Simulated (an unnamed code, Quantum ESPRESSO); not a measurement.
# Monolayer T-MoS2: surface electronic structure, part 5 of 5

Aim: the bands that angle-resolved photoemission would see on monolayer T-MoS2, and the vacuum level.

The unnamed code and Quantum ESPRESSO 7.5; DFT, PBEsol, plane-wave PAW, default files, scalar-relativistic (the session's first sound run).

So far, work function, upper face (eV): 5.12 in steps 3, 4 and 6.

## Step 8: Quantum ESPRESSO: bands

Level of this step: DFT, PBEsol, plane waves, ultrasoft GBRV pseudopotentials, scalar-relativistic (Quantum ESPRESSO).

The bands are solved at chosen points on the fixed potential, and their plane-wave coefficients give each state's share by layer.

File bands.in:

```
&control
  calculation = 'bands'
  prefix = 'pes'
  outdir = './tmp'
  pseudo_dir = './pp'
  verbosity = 'high'
/
&system
  ibrav = 0
  nat = 3
  ntyp = 2
  ecutwfc = 40.0
  ecutrho = 200.0
  occupations = 'smearing'
  nbnd = 21
  smearing = 'fd'
  degauss = 0.00147
/
&electrons
  conv_thr = 1.8e-08
  mixing_beta = 0.3
  electron_maxstep = 120
  mixing_mode = 'local-TF'
  diago_full_acc = .true.
/
ATOMIC_SPECIES
S 32.0600 s_pbesol_v1.4.uspp.F.UPF
Mo 95.9500 mo_pbesol_v1.uspp.F.UPF
CELL_PARAMETERS angstrom
 3.171000000 0.000000000 0.000000000
 -1.585500000 2.746166555 0.000000000
 0.000000000 0.000000000 18.057498333
ATOMIC_POSITIONS crystal
S 0.333333333 0.666666667 0.586920837
Mo 0.666666667 0.333333333 0.500000000
S -0.000000000 0.000000000 0.413079163
K_POINTS crystal
48
 0.33333333 0.33333333 0.00000000 1
 0.31666667 0.31666667 0.00000000 1
 0.30000000 0.30000000 0.00000000 1
 0.28333333 0.28333333 0.00000000 1
 0.26666667 0.26666667 0.00000000 1
 0.25000000 0.25000000 0.00000000 1
 ! [... 40 more points ...]
 0.36666667 0.26666667 0.00000000 1
 0.35000000 0.30000000 0.00000000 1
```

Command:

```sh
$ OMP_NUM_THREADS=1 mpirun -n 4 pw.x -nk 4 -in bands.in > bands.out
```

Numbers of over 12 decimals in the logs are rounded to 6 here.

What it wrote:

```text
[banner, memory and clock lines left out]
Program PWSCF v.7.5 starts

          URL

     Atomic positions and unit cell read from directory:
     ./tmp/pes.save/

     Message from routine setup:
     using ibrav=0 with symmetry is DISCOURAGED, use correct ibrav instead

     G-vector sticks info

     bravais-lattice index     =            0
     lattice parameter (alat)  =       5.9923  a.u.
     unit-cell volume          =    1061.1513 (a.u.)^3
     number of atoms/cell      =            3
     number of atomic types    =            2
     number of electrons       =        26.00
     number of Kohn-Sham states=           21
     kinetic-energy cutoff     =      40.0000  Ry
     charge density cutoff     =     200.0000  Ry
     Exchange-correlation= SLA  PW   PSX  PSC
                           (   1   4  10   8   0   0   0)

     celldm(1)=   5.992322  celldm(2)=   0.000000  celldm(3)=   0.000000
     celldm(4)=   0.000000  celldm(5)=   0.000000  celldm(6)=   0.000000

     crystal axes: (cart. coord. in units of alat)
               a(1) = (   1.000000   0.000000   0.000000 )
               a(2) = (  -0.500000   0.866025   0.000000 )
               a(3) = (   0.000000   0.000000   5.694575 )

     reciprocal axes: (cart. coord. in units 2 pi/alat)
               b(1) = (  1.000000  0.577350 -0.000000 )
               b(2) = (  0.000000  1.154701  0.000000 )
               b(3) = (  0.000000 -0.000000  0.175606 )

     PseudoPot. # 1 for S  read from file:
     ./pp/s_pbesol_v1.4.uspp.F.UPF
     Pseudo is Ultrasoft + core correction, Zval =  6.0
     Generated by new atomic code, or converted to UPF format
     Using radial grid of  907 points,  6 beta functions with:
                l(1) =   0
                l(2) =   0
                l(3) =   1
                l(4) =   1
                l(5) =   2
                l(6) =   2
     Q(r) pseudized with  8 coefficients,  rinner =    1.300   1.300   1.300
                                                       1.300   1.300

     PseudoPot. # 2 for Mo read from file:
     ./pp/mo_pbesol_v1.uspp.F.UPF
     Pseudo is Ultrasoft + core correction, Zval = 14.0
     Generated by new atomic code, or converted to UPF format
     Using radial grid of  889 points,  6 beta functions with:
                l(1) =   0
                l(2) =   0
                l(3) =   1
                l(4) =   1
                l(5) =   2
                l(6) =   2
     Q(r) pseudized with  6 coefficients,  rinner =    1.000   1.000   1.000
                                                       1.000   1.000

     atomic species   valence    mass     pseudopotential
     S                 6.00    32.06000     S ( 1.00)
     Mo               14.00    95.95000     Mo( 1.00)

     12 Sym. Ops., with inversion, found ( 6 have fractional translation)

                                    s                        frac. trans.

      isym =  1     identity

 cryst.   s( 1) = (     1          0          0      )
                  (     0          1          0      )
                  (     0          0          1      )

 cart.    s( 1) = (  1.0000000 -0.0000000  0.0000000 )
                  (  0.0000000  1.0000000  0.0000000 )
                  (  0.0000000  0.0000000  1.0000000 )

      isym =  2     180 deg rotation - cart. axis [1,0,0]

 cryst.   s( 2) = (     1          0          0      )    f =( -0.3333333 )
                  (    -1         -1          0      )       (  0.3333333 )
                  (     0          0         -1      )       (  0.0000000 )

 cart.    s( 2) = (  1.0000000 -0.0000000  0.0000000 )    f =( -0.5000000 )
                  (  0.0000000 -1.0000000  0.0000000 )       (  0.2886751 )
                  (  0.0000000  0.0000000 -1.0000000 )       (  0.0000000 )

      isym =  3     120 deg rotation - cryst. axis [0,0,1]

 cryst.   s( 3) = (     0          1          0      )
                  (    -1         -1          0      )
                  (     0          0          1      )

 cart.    s( 3) = ( -0.5000000 -0.8660254  0.0000000 )
                  (  0.8660254 -0.5000000  0.0000000 )
                  (  0.0000000  0.0000000  1.0000000 )

      isym =  4     120 deg rotation - cryst. axis [0,0,-1]

 cryst.   s( 4) = (    -1         -1          0      )
                  (     1          0          0      )
                  (     0          0          1      )

 cart.    s( 4) = ( -0.5000000  0.8660254  0.0000000 )
[...]
isym =  5     180 deg rotation - cryst. axis [0,1,0]

 cryst.   s( 5) = (    -1         -1          0      )    f =( -0.3333333 )
                  (     0          1          0      )       (  0.3333333 )
                  (     0          0         -1      )       (  0.0000000 )

 cart.    s( 5) = ( -0.5000000 -0.8660254  0.0000000 )    f =( -0.5000000 )
                  ( -0.8660254  0.5000000  0.0000000 )       (  0.2886751 )
                  (  0.0000000  0.0000000 -1.0000000 )       (  0.0000000 )

      isym =  6     180 deg rotation - cryst. axis [1,1,0]

 cryst.   s( 6) = (     0          1          0      )    f =( -0.3333333 )
                  (     1          0          0      )       (  0.3333333 )
                  (     0          0         -1      )       (  0.0000000 )

 cart.    s( 6) = ( -0.5000000  0.8660254  0.0000000 )    f =( -0.5000000 )
[...]
number of k points=    48  Fermi-Dirac smearing, width (Ry)=  0.0015
                       cart. coord. in units 2pi/alat
        k(    1) = (   0.3333333   0.5773503   0.0000000), wk =   0.0416667
        k(    2) = (   0.3166667   0.5484828   0.0000000), wk =   0.0416667
        k(    3) = (   0.3000000   0.5196152   0.0000000), wk =   0.0416667
        k(    4) = (   0.2833333   0.4907477   0.0000000), wk =   0.0416667
        k(    5) = (   0.2666667   0.4618802   0.0000000), wk =   0.0416667
        k(    6) = (   0.2500000   0.4330127   0.0000000), wk =   0.0416667
        k(    7) = (   0.2333333   0.4041452   0.0000000), wk =   0.0416667
        k(    8) = (   0.2166667   0.3752777   0.0000000), wk =   0.0416667
        k(    9) = (   0.2000000   0.3464102   0.0000000), wk =   0.0416667
        k(   10) = (   0.1833333   0.3175426   0.0000000), wk =   0.0416667
[...]
cryst. coord.
[...]
k(   44) = (   0.4166667   0.1666667   0.0000000), wk =   0.0416667
        k(   45) = (   0.4000000   0.2000000   0.0000000), wk =   0.0416667
        k(   46) = (   0.3833333   0.2333333   0.0000000), wk =   0.0416667
        k(   47) = (   0.3666667   0.2666667   0.0000000), wk =   0.0416667
        k(   48) = (   0.3500000   0.3000000   0.0000000), wk =   0.0416667

     Dense  grid:    50859 G-vectors     FFT dimensions: (  27,  27, 160)

     Smooth grid:    36101 G-vectors     FFT dimensions: (  27,  27, 144)

     The potential is recalculated from file :
     ./tmp/pes.save/charge-density

     negative rho (up, down):  2.615E-03 0.000E+00
     Starting wfcs are   21 randomized atomic wfcs

     Band Structure Calculation
     Davidson diagonalization with overlap

     Computing kpt #:     1  of    12 on this pool

     Computing kpt #:     2  of    12 on this pool

     Computing kpt #:     3  of    12 on this pool

     Computing kpt #:     4  of    12 on this pool

     Computing kpt #:     5  of    12 on this pool

     Computing kpt #:     6  of    12 on this pool

     Computing kpt #:     7  of    12 on this pool

     Computing kpt #:     8  of    12 on this pool

     Computing kpt #:     9  of    12 on this pool

     Computing kpt #:    10  of    12 on this pool

     Computing kpt #:    11  of    12 on this pool

     Computing kpt #:    12  of    12 on this pool

     ethr =  6.92E-11,  avg # of iterations = 60.9

     End of band structure calculation

          k = 0.3333 0.5774 0.0000 (  4590 PWs)   bands (ev):

   -61.2527 -35.5647 -35.5647 -35.2881 -12.3426 -12.3426  -5.3174  -5.3174
    -5.0831  -3.4978  -3.4978  -3.3665   0.9219   0.9219   1.2267   3.6817
     3.6817   7.0436   8.6848   8.6848   9.0617

          k = 0.3167 0.5485 0.0000 (  4576 PWs)   bands (ev):

   -61.2528 -35.5831 -35.5442 -35.2884 -12.3931 -12.3071  -5.4495  -5.3083
    -4.9187  -3.6430  -3.4363  -3.2805   0.8139   0.9007   1.3671   3.4283
     3.9323   7.0616   8.5356   8.5369   9.3320

          k = 0.3000 0.5196 0.0000 (  4574 PWs)   bands (ev):

   -61.2534 -35.5974 -35.5233 -35.2895 -12.4483 -12.3013  -5.5959  -5.2860
    -4.6692  -3.7938  -3.4121  -3.1464   0.7227   0.7789   1.6064   3.1785
     4.1696   7.1139   8.2677   8.3592   9.7019

          k = 0.2833 0.4907 0.0000 (  4578 PWs)   bands (ev):

   -61.2544 -35.6068 -35.5021 -35.2914 -12.5072 -12.3303  -5.6789  -5.2582
    -4.4081  -3.9075  -3.4331  -2.9939   0.6482   0.6520   1.8277   2.9508
     4.3693   7.1949   8.0348   8.1839   9.3840

          k = 0.2667 0.4619 0.0000 (  4570 PWs)   bands (ev):

   -61.2558 -35.6108 -35.4811 -35.2942 -12.5688 -12.3963  -5.6888  -5.2343
    -4.1459  -3.9684  -3.5020  -2.8257   0.5255   0.5887   1.9958   2.7652
     4.5060   7.2924   7.8609   8.0330   8.9233

          k = 0.2500 0.4330 0.0000 (  4558 PWs)   bands (ev):

[...]
4.5598   7.3820   7.7411   7.8978   8.5421

          k = 0.2333 0.4041 0.0000 (  4550 PWs)   bands (ev):

[...]
4.5239   7.4050   7.6344   7.7447   8.2830

          k = 0.2167 0.3753 0.0000 (  4550 PWs)   bands (ev):

[...]
4.4082   7.2101   7.4758   7.7218   8.0630

          k = 0.2000 0.3464 0.0000 (  4526 PWs)   bands (ev):

[...]
4.2322   6.8853   7.2380   7.7717   7.8586

          k = 0.1833 0.3175 0.0000 (  4526 PWs)   bands (ev):

[...]
4.0169   6.5489   6.9497   7.5058   8.0043

[...]
k = 0.4167 0.4330 0.0000 (  4574 PWs)   bands (ev):

[...]
4.5627   6.6039   7.1747   8.8710   9.0588

          k = 0.4000 0.4619 0.0000 (  4578 PWs)   bands (ev):

[...]
4.4563   7.0188   7.2037   8.8491   9.4087

          k = 0.3833 0.4907 0.0000 (  4576 PWs)   bands (ev):

[...]
-4.3406  -3.7075  -3.6929  -2.8594   0.2118   1.2885   1.6429   3.0900
     4.3149   7.1674   7.4547   8.8484   9.5358

          k = 0.3667 0.5196 0.0000 (  4586 PWs)   bands (ev):

   -61.2532 -35.6031 -35.5193 -35.2892 -12.4741 -12.2579  -5.6850  -5.2791
    -4.6137  -3.6707  -3.6222  -3.0452   0.4620   1.1702   1.4798   3.2349
     4.1360   7.1083   7.9018   8.8370   9.4865

          k = 0.3500 0.5485 0.0000 (  4578 PWs)   bands (ev):

   -61.2528 -35.5844 -35.5431 -35.2884 -12.4007 -12.2973  -5.4686  -5.3082
    -4.9026  -3.5832  -3.5381  -3.2371   0.7166   1.0433   1.3223   3.4412
     3.9220   7.0611   8.3443   8.7868   9.2606

     XML data file, pseudopotentials, collected wavefunctions

```

A(k,E), total over k along the path and E. Zero: Fermi level.

Values in eV⁻¹, 12 rows by 16 columns, each cell a mean:
```
1.16 0.42 0.28 0.92 1.51 1.60 1.50 1.57 1.28 1.30 1.30 0.64 0.57 0.87 0.79 1.18
0.28 1.15 1.36 0.85 0.48 0.31 0.19 0.24 0.63 0.58 0.26 0.53 0.90 0.87 0.62 0.26
1.21 0.71 0.60 0.93 0.68 0.31 0.19 0.24 0.58 1.11 1.55 1.38 1.03 1.11 1.51 1.40
1.59 1.64 1.26 1.02 1.37 1.70 1.52 1.66 1.47 0.91 0.39 0.22 0.18 0.21 0.54 1.40
0.17 0.27 0.72 1.00 0.99 1.27 2.67 1.84 0.94 0.44 0.23 0.21 0.23 0.65 0.68 0.18
0.10 0.12 0.23 0.74 1.10 1.66 0.80 1.40 1.63 1.73 1.67 1.55 1.35 0.53 0.15 0.10
0.20 0.44 0.91 0.77 1.56 1.24 0.87 1.00 1.31 1.04 1.13 1.05 1.33 1.42 0.58 0.21
1.92 1.45 1.26 1.64 1.16 0.94 1.34 1.05 1.17 1.26 0.95 0.90 0.64 0.84 1.42 1.87
1.16 2.00 1.77 1.19 0.75 1.06 0.89 1.05 0.82 1.02 1.26 1.40 1.35 1.49 1.88 1.23
1.99 1.22 1.58 1.72 1.31 0.33 0.17 0.21 0.77 1.47 1.35 1.01 1.23 1.17 1.10 1.93
0.80 0.94 0.47 0.23 0.41 0.82 0.82 0.83 0.67 0.32 0.64 0.80 0.34 0.48 0.94 0.83
0.10 0.11 0.08 0.06 0.07 0.10 0.15 0.12 0.08 0.06 0.09 0.34 0.76 0.64 0.22 0.11
```
Columns: k along the path (Å⁻¹) from 0 to 3.13; rows upwards: E (eV) from -7.7 to 3.36.

Peaks of A(k,E) at the labelled points: for each region the eleven nearest the zero at most, each over 6 % of that point's highest, and the highest may be left out; weight and spread sum the levels within three half widths or 0.3 eV, so near peaks share levels. Peaks of the spectral function, the first 40 of 52 rows:

```
point  weight on  E (eV)  A (1/eV)  weight near the peak  rms spread of levels (eV)
    K      total   -5.72     3.956                     3                       0.11
    K      total   -3.88     4.447                     3                      0.062
    K      total    0.52     3.707                     3                      0.144
    K      total    3.26     3.216                     2                          0
    K        top    -5.7      1.08                 0.844                      0.114
    K        top   -3.88     1.346                 0.922                      0.065
    K        top     0.5     0.652                 0.443                      0.101
    K        top    3.26     0.649                 0.404                          0
    K     middle   -5.74      0.45                 0.305                      0.088
    K     middle   -3.92     0.851                 0.533                      0.023
    K     middle    0.52     1.532                   1.3                      0.148
    K     middle    3.26     0.937                 0.581                          0
    Γ      total   -6.48     1.627                     1                          0
    Γ      total   -3.96     3.295                     2                          0
    Γ      total      -3     1.798                     1                          0
    Γ      total   -0.94     5.005                     3                      0.015
    Γ      total   -0.22     3.548                     2                          0
    Γ      total    3.28     3.344                     2                          0
    Γ        top   -6.48     0.343                 0.212                          0
    Γ        top   -3.96     0.462                 0.272                          0
    Γ        top      -3     0.509                 0.299                          0
    Γ        top   -0.94     0.643                 0.347                      0.015
    Γ        top   -0.22     1.226                 0.741                          0
    Γ        top    3.28     1.145                 0.697                          0
    Γ     middle   -6.48     0.596                 0.368                          0
    Γ     middle   -3.96     1.243                 0.771                          0
    Γ     middle   -3.02     0.182                 0.069                          0
    Γ     middle   -0.96     1.736                 1.087                      0.012
    Γ     middle    3.28     0.602                 0.373                          0
    M      total   -5.28     2.038                     2                      0.191
    M      total   -4.94     2.084                     2                      0.191
    M      total   -4.12     1.804                     1                          0
    M      total   -2.84     1.822                     1                          0
    M      total   -2.12     1.962                     2                      0.257
    M      total   -1.62     1.885                     2                      0.257
    M      total     1.1      1.75                     1                          0
    M      total    1.82      1.76                     1                          0
    M        top   -7.08      0.43                 0.261                          0
    M        top    -5.3     0.683                 0.601                      0.187
    M        top   -4.96     0.543                 0.601                      0.187
```

Levels are drawn here with a half width of 0.2 eV, so heights of A(k,E) don't compare between steps with other widths.

## Step 9: Cross-check between programs

Each program ran the same cell and functional with its own potentials and basis. Levels are from each run's zero of energy.

| quantity | unnamed code | QE |
| --- | --- | --- |
| work function, upper face (eV) | 5.12 | 5.12 |
| level at K (eV) | -3.79 | -3.79 |
| level at K (eV) | 0.50 | 0.50 |
| level at K (eV) | 0.80 | 0.80 |
| level at K (eV) | 3.25 | 3.26 |
| level at Γ (eV) | -3.00 | -3.00 |
| level at Γ (eV) | -0.96 | -0.96 |
| level at Γ (eV) | -0.93 | -0.93 |
| level at Γ (eV) | -0.21 | -0.21 |
| level at M (eV) | -2.13 | -2.13 |
| level at M (eV) | -1.62 | -1.62 |
| level at M (eV) | 1.10 | 1.10 |
| level at M (eV) | 1.82 | 1.83 |

## Step 10: Results

* work function: 5.12 eV

What this shows: The Fermi level of monolayer T-MoS2 lies 5.12 eV below the vacuum. At 21.2 eV the valence spectrum has its highest listed peaks within 10.8 eV at 1.1 eV (Mo 4d), 1.9 eV (Mo 4d), 2.8 eV (S 3p), 4.1 eV (Mo 4d) and 5.6 eV (Mo 4d). At 1486.7 eV the valence spectrum has its highest listed peaks within 13 eV at 1.1 eV (Mo 4d), 1.9 eV (Mo 4d), 2.8 eV (mixed, Mo 4d leading), 4.1 eV (Mo 4d) and 5.6 eV (Mo 4d), and the deeper S 3s line at 13.2 eV is higher still. The shell named is the one with most of the intensity, cross sections included, not always the one with most states there. In the main run, from 1486.7 eV towards hard X-rays the S 3s share grows by 32 points, as its cross section falls more slowly with photon energy than those of the shells it gains on. The plane-wave programs agree on the work function, upper face to 0.01 eV. Over the 12 levels in this table, those of QE differ from the unnamed code's by 0.002 eV on average and 0.004 eV at most, matching each to the nearest level within 0.3 eV. The run has no spin polarisation and ends without a clear gap; magnetic or distorted states weren't searched for. This polytype is metastable: the H form is the stable one, and the T form distorts to T′ in a doubled cell. The in-plane lattice is the parent's, not this functional's own. Small or evenly spaced maxima in the DOS and spectra can be ripples of the k-mesh.

[Logs are printed without paths, hosts, clocks, repeated set-up lines and the standing remarks that a program may print on its own settings, such as how far it seeks lower states.]

[Hosts, paths, dates, database ids (printed as entryN), source tags and the programs' standing remarks are cut or masked in the printed files.]

[Maps of the electrostatic potential energy from the unnamed code leave out the sawtooth potential of an applied field or a dipole correction, so their vacuum need not be flat; work functions include it.]
